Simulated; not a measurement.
## Band gap of SnSe2 (P-3m1) from density functionals to GW

What gap does each level of theory give for SnSe2 (P-3m1), and in what time?

Main program and level: unnamed code; density functionals, hybrids and G0W0, plane waves, PAW.

**What was measured.**

- Gap 1.21 ± 0.04 eV: quasiparticle gap from STS band edges on large flat area; scanning tunneling spectroscopy, log dI/dV edge fit; 77.6 K; bulk crystal (n-type SnSe2 region of partially converted crystal) (“Lateral heterostructures formed by thermally converting n-type SnSe2 to p-type SnSe”, 2018, arxiv:1804.01202).

- Gap 1 eV: indirect gap from optical absorption (approximate); optical absorption; bulk crystal (quoted in “Lateral heterostructures formed by thermally converting n-type SnSe2 to p-type SnSe”, 2018, arxiv:1804.01202).

- Gap 1.207 eV: direct band-edge excitonic transition; piezoreflectance; 300 K; bulk crystal (CVT-grown single crystal) (“Temperature Dependent Excitonic Transition Energy and Enhanced Electron-Phonon Coupling in Layered Ternary SnS2-xSex Semiconductors with Fully Tunable Stoichiometry”, 2021, pmc:8069899).

Most raw output is cut from this account.

In doubt: masses and optical values from hybrid runs of this build are listed as unsure (step 9), which bears on the screening that GW takes from such a start.

**1. The starting structure**

Symmetry: P-3m1, No. 164, trigonal system. The conventional cell has a = 3.811 Å, b = 3.811 Å, c = 6.136 Å, α = 90.00°, β = 90.00°, γ = 120.00°. Nearest to Sn lie 6 Se at 2.72 Å. Nearest to Se lie 3 Sn at 2.72 Å. Farther neighbours and most contacts between anions are not listed.

Geometry: measured cell, ions relaxed with PBE. The runs that relaxed it are not among those shown.

The logs state that the PAW files were generated under PBE.

**2. LDA on the 12×12×4 mesh**

This step: DFT, LDA, plane waves, PAW; PAW set soft_1.

The input, input.yaml:

```yaml
crystal:
  lattice:
    - [3.811, 0.0, 0.0]
    - [-1.9055, 3.3004228138, 0.0]
    - [0.0, 0.0, 6.136]
  atoms:
    - { symbol: Sn, position: [0.0, 0.0, 0.0] }
    - { symbol: Se, position: [0.3333333333, 0.6666666667, 0.2614399677] }
    - { symbol: Se, position: [0.6666666667, 0.3333333333, 0.7385600323] }
kpoints:
  mp_grid: { grid: [12, 12, 4] }
  band_path:
    path:
      - [0.0, 0.0, 0.0]
      - [0.5, 0.0, 0.0]
      - [0.33333333, 0.33333333, 0.0]
      - [0.0, 0.0, 0.5]
      - [0.5, 0.0, 0.5]
      - [0.33333333, 0.33333333, 0.5]
      - [0.0833333333, 0.0833333333, 0.0]
      - [0.5, 0.0, 0.35]
    npoints: 1
hamiltonian:
  xc: lda
  pseudopotentials: { kind: paw, paw: { folder: soft_1 }, xc_functional: pbe }
scf:
  occupations: { method: fixed }
  n_extra_bands: 5
output:
  eigenvalues: true
  forces: true
  stress: true
```

On the command line:

```console
dft run input.yaml --threads 3 --pin off --max-ram 92160MiB --backend cuda --events-out ev --progress --plain --runs-dir out --devices 1 --max-vram 13GiB
```

The job ended after 8.6 s (1 × NVIDIA H100 80GB HBM3 (shared by 6 runs) with 3 threads of AMD EPYC 7R13 (Zen 3), shared host; peak memory 0.92 GiB; 6 s of CPU time).

This step gave:

```yaml
pressure: -1.978 GPa
gap: 0.3886 eV
valence_top_at: k = (0.083, 0.083, 0.000)
conduction_bottom_at: k = (0.500, 0.000, 0.350)
least_direct_gap: 0.8852 eV
```

Over mesh and listed points the gap is 0.389 eV, from k = (0.083, 0.083, 0.000) to k = (0.500, 0.000, 0.350). The least direct gap found is 0.885 eV, at k = Γ. On the 12×12×4 mesh alone the same run gives 0.486 eV, so that mesh misses an edge of LDA: 0.486 − 0.389 = +0.097 eV.

**3. PBEsol on the 12×12×4 mesh**

This step: DFT, PBEsol, plane waves, PAW; PAW set soft_1.

input.yaml: that of step 2 with these lines changed.

```diff
@@ -23,3 +23,3 @@
 hamiltonian:
-  xc: lda
+  xc: pbesol
   pseudopotentials: { kind: paw, paw: { folder: soft_1 }, xc_functional: pbe }
```

Elapsed: 10 s, on 1 × NVIDIA H100 80GB HBM3 (shared by 6 runs) with 3 threads; peak memory 0.93 GiB; 8.8 s of CPU time.

This step gave:

```
pressure             : -0.3334 GPa
gap                  : 0.4578 eV
valence top at       : k = (0.083, 0.083, 0.000)
conduction bottom at : k = (0.500, 0.000, 0.350)
least direct gap     : 1.001 eV
```

Over mesh and listed points the gap is 0.458 eV, from k = (0.083, 0.083, 0.000) to k = (0.500, 0.000, 0.350). The least direct gap found is 1.001 eV, at k = Γ. On the 12×12×4 mesh alone the same run gives 0.552 eV, so that mesh misses an edge of PBEsol: 0.552 − 0.458 = +0.094 eV. PBEsol against LDA: 0.458 − 0.389 = +0.069 eV, with the same mesh, files and cutoff, and both edges at the same k points.

**4. PBE on the 12×12×4 mesh**

Levels along a band path and on the mesh show where this functional puts the band edges.

This step: DFT, PBE, plane waves, PAW; PAW set soft_1.

The input, input.yaml:

```yaml
crystal:
  lattice:
    - [3.811, 0.0, 0.0]
    - [-1.9055, 3.3004228138, 0.0]
    - [0.0, 0.0, 6.136]
  atoms:
    - { symbol: Sn, position: [0.0, 0.0, 0.0] }
    - { symbol: Se, position: [0.3333333333, 0.6666666667, 0.2614399677] }
    - { symbol: Se, position: [0.6666666667, 0.3333333333, 0.7385600323] }
kpoints:
  mp_grid: { grid: [12, 12, 4] }
  band_path:
    path:
      - [[0.0, 0.0, 0.0], [0.5, 0.0, 0.0], [0.33333333, 0.33333333, 0.0], [0.0, 0.0, 0.0], [0.0, 0.0, 0.5], [0.5, 0.0, 0.5], [0.33333333, 0.33333333, 0.5], [0.0, 0.0, 0.5]]
      - [[0.5, 0.0, 0.5], [0.5, 0.0, 0.0]]
      - [[0.33333333, 0.33333333, 0.5], [0.33333333, 0.33333333, 0.0]]
    npoints: 10
hamiltonian:
  xc: pbe
  pseudopotentials: { kind: paw, paw: { folder: soft_1 } }
scf:
  occupations: { method: fermi_dirac, width: 0.02 }
  n_extra_bands: 5
output:
  eigenvalues: true
  forces: true
  stress: true
  write_density: true
  write_potential: true
  elf: true
  volumetric_format: npy
```

The job ended after 12 s (1 × NVIDIA H100 80GB HBM3 (shared by 6 runs) with 3 threads; peak memory 0.98 GiB; 6.4 s of CPU time).

This step gave:

| Item | Value |
| --- | --- |
| pressure | 2.669 GPa |
| gap | 0.5293 eV |
| valence top at | k = (0.083, 0.083, 0.000) |
| conduction bottom at | k = (0.500, 0.000, 0.350) |
| least direct gap | 1.092 eV |

Over mesh and path the gap is 0.529 eV, from k = (0.083, 0.083, 0.000) to k = (0.500, 0.000, 0.350). The least direct gap found is 1.092 eV, at k = Γ. PBE against PBEsol: 0.529 − 0.458 = +0.071 eV, with the same mesh, files and cutoff, and both edges at the same k points.

**5. PBE+SOC on the 12×12×4 mesh**

This run has two-component orbitals with spin-orbit coupling.

This step: DFT, PBE with spin-orbit coupling, plane waves, PAW; PAW set soft_1.

The input, input.yaml:

```yaml
crystal:
  lattice:
    - [3.811, 0.0, 0.0]
    - [-1.9055, 3.3004228138, 0.0]
    - [0.0, 0.0, 6.136]
  atoms:
    - { symbol: Sn, position: [0.0, 0.0, 0.0] }
    - { symbol: Se, position: [0.3333333333, 0.6666666667, 0.2614399677] }
    - { symbol: Se, position: [0.6666666667, 0.3333333333, 0.7385600323] }
kpoints:
  mp_grid: { grid: [12, 12, 4] }
  band_path:
    path:
      - [0.0, 0.0, 0.0]
      - [0.5, 0.0, 0.0]
      - [0.33333333, 0.33333333, 0.0]
      - [0.0, 0.0, 0.5]
      - [0.5, 0.0, 0.5]
      - [0.33333333, 0.33333333, 0.5]
      - [0.0833333333, 0.0833333333, 0.0]
      - [0.5, 0.0, 0.35]
    npoints: 1
hamiltonian:
  xc: pbe
  pseudopotentials: { kind: paw_fr, paw: { folder: soft_1 } }
scf:
  occupations: { method: fermi_dirac, width: 0.02 }
  n_extra_bands: 10
magnetization:
  noncollinear: true
  spin_orbit: true
output:
  eigenvalues: true
  forces: true
  stress: true
```

Wall time 13 s (1 × NVIDIA H100 80GB HBM3 (shared by 6 runs) with 3 threads); peak memory 1.1 GiB; 14 s of CPU time.

Numbers from this step:

```
pressure             : 2.705 GPa
gap                  : 0.5124 eV
valence top at       : k = (0.083, 0.083, 0.000)
conduction bottom at : k = (0.500, 0.000, 0.350)
least direct gap     : 1.022 eV
```

Over mesh and listed points the gap is 0.512 eV, from k = (0.083, 0.083, 0.000) to k = (0.500, 0.000, 0.350). The least direct gap found is 1.022 eV, at k = Γ. PBE+SOC against PBE: 0.512 − 0.529 = −0.017 eV, with the same mesh, set of files (read in its fully relativistic form for the spin-orbit run) and cutoff, and both edges at the same k points. The spin-orbit run sees mesh and listed points alone, so its gap is an upper bound: the coupling can move an edge off these points, and the change over the zone, its sign included where it is small, is not known.

**6. HSE06 on the 6×6×2 mesh**

HSE06 mixes in a quarter of exact exchange at short range.

This step: DFT, HSE06, plane waves, PAW; PAW set soft_1.

input.yaml: that of step 5 with these lines changed.

```diff
@@ -10,3 +10,3 @@
 kpoints:
-  mp_grid: { grid: [12, 12, 4] }
+  mp_grid: { grid: [6, 6, 2] }
   band_path:
@@ -23,13 +23,8 @@
 hamiltonian:
-  xc: pbe
-  pseudopotentials: { kind: paw_fr, paw: { folder: soft_1 } }
+  xc: hse06
+  pseudopotentials: { kind: paw, paw: { folder: soft_1 } }
 scf:
-  occupations: { method: fermi_dirac, width: 0.02 }
-  n_extra_bands: 10
-magnetization:
-  noncollinear: true
-  spin_orbit: true
+  occupations: { method: fixed }
+  n_extra_bands: 5
 output:
   eigenvalues: true
-  forces: true
-  stress: true
```

Wall time 21 s (1 × NVIDIA H100 80GB HBM3 (shared by 6 runs) with 3 threads); peak memory 1.2 GiB.

This step gave:

```yaml
gap: 1.166 eV
valence_top_at: k = (0.083, 0.083, 0.000)
conduction_bottom_at: k = (0.500, 0.000, 0.350)
least_direct_gap: 1.870 eV
exact_exchange_fraction: 0.25
```

Over mesh and listed points the gap is 1.166 eV, from k = (0.083, 0.083, 0.000) to k = (0.500, 0.000, 0.350). The least direct gap found is 1.870 eV, at k = Γ. On the 6×6×2 mesh alone the same run gives 1.311 eV, so that mesh misses an edge of HSE06: 1.311 − 1.166 = +0.145 eV. HSE06 against PBE: 1.166 − 0.529 = +0.637 eV. The runs also differ in mesh (12×12×4 and 6×6×2), so how much of this comes from the functional alone is not known.

**7. PBE0 on the 6×6×2 mesh**

PBE0 mixes in a quarter of exact exchange at all distances.

This step: DFT, PBE0, plane waves, PAW; PAW set soft_1.

input.yaml: that of step 6 with these lines changed.

```diff
@@ -23,3 +23,3 @@
 hamiltonian:
-  xc: hse06
+  xc: pbe0
   pseudopotentials: { kind: paw, paw: { folder: soft_1 } }
@@ -30 +30,5 @@
   eigenvalues: true
+  write_density: true
+  write_potential: true
+  elf: true
+  volumetric_format: npy
```

Elapsed: 25 s, on 1 × NVIDIA H100 80GB HBM3 (shared by 6 runs) with 3 threads; peak memory 1.2 GiB.

This step gave:

```
gap                     : 1.793 eV
valence top at          : k = (0.083, 0.083, 0.000)
conduction bottom at    : k = (0.500, 0.000, 0.350)
least direct gap        : 2.516 eV
exact-exchange fraction : 0.25
```

Over mesh and listed points the gap is 1.793 eV, from k = (0.083, 0.083, 0.000) to k = (0.500, 0.000, 0.350). The least direct gap found is 2.516 eV, at k = Γ. On the 6×6×2 mesh alone the same run gives 1.959 eV, so that mesh misses an edge of PBE0: 1.959 − 1.793 = +0.166 eV. PBE0 against HSE06: 1.793 − 1.166 = +0.627 eV, with the same mesh, files and cutoff, and both edges at the same k points.

**8. G0W0@PBE, 6×6×4 mesh, 495 empty bands, screening to 200 eV, PAW set soft_1 files**

G0W0 replaces the xc potential by a self-energy built once from the orbitals of the start. Levels are corrected in the window of bands that the input names, at points of the mesh.

This step: G0W0 on PBE, plane waves, PAW; PAW set soft_1.

The input, input.yaml:

```yaml
crystal:
  lattice:
    - [3.811, 0.0, 0.0]
    - [-1.9055, 3.3004228138, 0.0]
    - [0.0, 0.0, 6.136]
  atoms:
    - { symbol: Sn, position: [0.0, 0.0, 0.0] }
    - { symbol: Se, position: [0.3333333333, 0.6666666667, 0.2614399677] }
    - { symbol: Se, position: [0.6666666667, 0.3333333333, 0.7385600323] }
kpoints:
  mp_grid: { grid: [6, 6, 4] }
hamiltonian:
  xc: pbe
  pseudopotentials: { kind: paw, paw: { folder: soft_1 } }
scf:
  occupations: { method: fixed }
gw:
  n_empty_bands: 495
  ecut_chi: 200.0
  qp_bands: [v2, c2]
  qp_kpoints: band_edges
  screening: { model: contour_deformation }
```

Wall time 52 s (1 × NVIDIA H100 80GB HBM3 (shared by 6 runs) with 3 threads); peak memory 2.6 GiB.

This step gave:

* bands summed: 518
* RPA ε∞ on this mesh (eigenvalues): 11.01, 14.42, 14.42
* plane waves in the screening matrix: 525
* G0W0 gap over the corrected points: 1.164 eV
* k of the valence top: 0, 0.1667, -0.25
* k of the conduction bottom: 0, -0.5, -0.5
* starting gap on the mesh: 0.7024 eV
* Z at the valence top: 0.7287
* Z at the conduction bottom: 0.7522
* least direct G0W0 gap over the corrected points: 1.651 eV

Over 19 of 24 irreducible mesh points the G0W0 gap is 1.164 eV, from k = (0.000, 0.167, -0.250) to k = (0.000, -0.500, -0.500). The PBE gap of this run on the mesh is 0.702 eV. The two states that bound the G0W0 gap lie that far apart at the start, so the correction of the gap is 1.164 − 0.702 = +0.462 eV.

**9. G0W0@HSE06, 6×6×4 mesh, 230 empty bands, screening to 120 eV, PAW set soft_1 files**

This step: G0W0 on HSE06, plane waves, PAW; PAW set soft_1.

input.yaml: that of step 8 with these lines changed.

```diff
@@ -12,3 +12,3 @@
 hamiltonian:
-  xc: pbe
+  xc: hse06
   pseudopotentials: { kind: paw, paw: { folder: soft_1 } }
@@ -17,4 +17,4 @@
 gw:
-  n_empty_bands: 495
-  ecut_chi: 200.0
+  n_empty_bands: 230
+  ecut_chi: 120
   qp_bands: [v2, c2]
```

Elapsed: 67 s, on 1 × NVIDIA H100 80GB HBM3 (shared by 6 runs) with 3 threads; peak memory 1.9 GiB.

Numbers from this step:

```yaml
bands_summed: 253
rpa_eps_infinity_on_this_mesh_eigenvalues: 7.189, 9.496, 9.496
plane_waves_in_the_screening_matrix: 245
g0w0_gap_over_the_corrected_points: 1.486 eV
k_of_the_valence_top: 0, 0.1667, -0.25
k_of_the_conduction_bottom: 0, -0.5, -0.5
starting_gap_on_the_mesh: 1.302 eV
z_at_the_valence_top: 0.7656
z_at_the_conduction_bottom: 0.7884
least_direct_g0w0_gap_over_the_corrected_points: 2.030 eV
```

Over 19 of 24 irreducible mesh points the G0W0 gap is 1.486 eV, from k = (0.000, 0.167, -0.250) to k = (0.000, -0.500, -0.500). The HSE06 gap of this run on the mesh is 1.302 eV. The two states that bound the G0W0 gap lie that far apart at the start, so the correction of the gap is 1.486 − 1.302 = +0.184 eV. G0W0@HSE06 against G0W0@PBE with 253 bands (a further run, in the table below): 1.486 − 1.168 = +0.318 eV, with the same mesh, files and cutoffs, and both edges at the same k points.

**10. G0W0@PBEsol, 6×6×4 mesh, 230 empty bands, screening to 120 eV, PAW set soft_1 files**

This step: G0W0 on PBEsol, plane waves, PAW; PAW set soft_1.

input.yaml: that of step 9 with these lines changed.

```diff
@@ -12,4 +12,4 @@
 hamiltonian:
-  xc: hse06
-  pseudopotentials: { kind: paw, paw: { folder: soft_1 } }
+  xc: pbesol
+  pseudopotentials: { kind: paw, paw: { folder: soft_1 }, xc_functional: pbe }
 scf:
```

The job ended after 35 s (1 × NVIDIA H100 80GB HBM3 (shared by 6 runs) with 3 threads; peak memory 1.5 GiB; 55 s of CPU time).

This step gave:

- bands summed: 253
- RPA ε∞ on this mesh (eigenvalues): 12.05, 15.62, 15.62
- plane waves in the screening matrix: 245
- G0W0 gap over the corrected points: 1.134 eV
- k of the valence top: 0, 0.1667, -0.25
- k of the conduction bottom: 0, -0.5, -0.5
- starting gap on the mesh: 0.6412 eV
- Z at the valence top: 0.7275
- Z at the conduction bottom: 0.7506
- least direct G0W0 gap over the corrected points: 1.639 eV

Over 19 of 24 irreducible mesh points the G0W0 gap is 1.134 eV, from k = (0.000, 0.167, -0.250) to k = (0.000, -0.500, -0.500). The PBEsol gap of this run on the mesh is 0.641 eV. The two states that bound the G0W0 gap lie that far apart at the start, so the correction of the gap is 1.134 − 0.641 = +0.493 eV. G0W0@PBEsol against G0W0@HSE06 with 253 bands: 1.134 − 1.486 = −0.352 eV, with the same mesh, files and cutoffs, and both edges at the same k points.

(Part 1 of 2 ends here.)

[Paths, hosts, dates, memory and timing lines, banners, echoed tables and standing remarks are left out of the program output.]

[Logs are printed without paths, hosts, clocks, repeated set-up lines and the standing remarks that a program may print on its own settings, such as how far it seeks lower states.]

[Runs of the session that timed out or met a known fault of the program may be left out.]

[Cells called generated may have been cut or substituted from an entry of the Crystallography Open Database or the Materials Project.]

[Hosts, paths, dates, database ids (printed as entryN), source tags and the programs' standing remarks are cut or masked in the printed files.]

[Where an RPA ε∞ is given, it is that of the G0W0 mesh and is not shown converged in it. Names of k-points follow the symmetry that the program found, which can be lower than the space group named. Band edges on a path are those of the sampled points; other points can move an edge, and change direct to indirect where valleys lie close.]

[Hybrid gaps are those of their k-mesh and are not shown converged in it.]
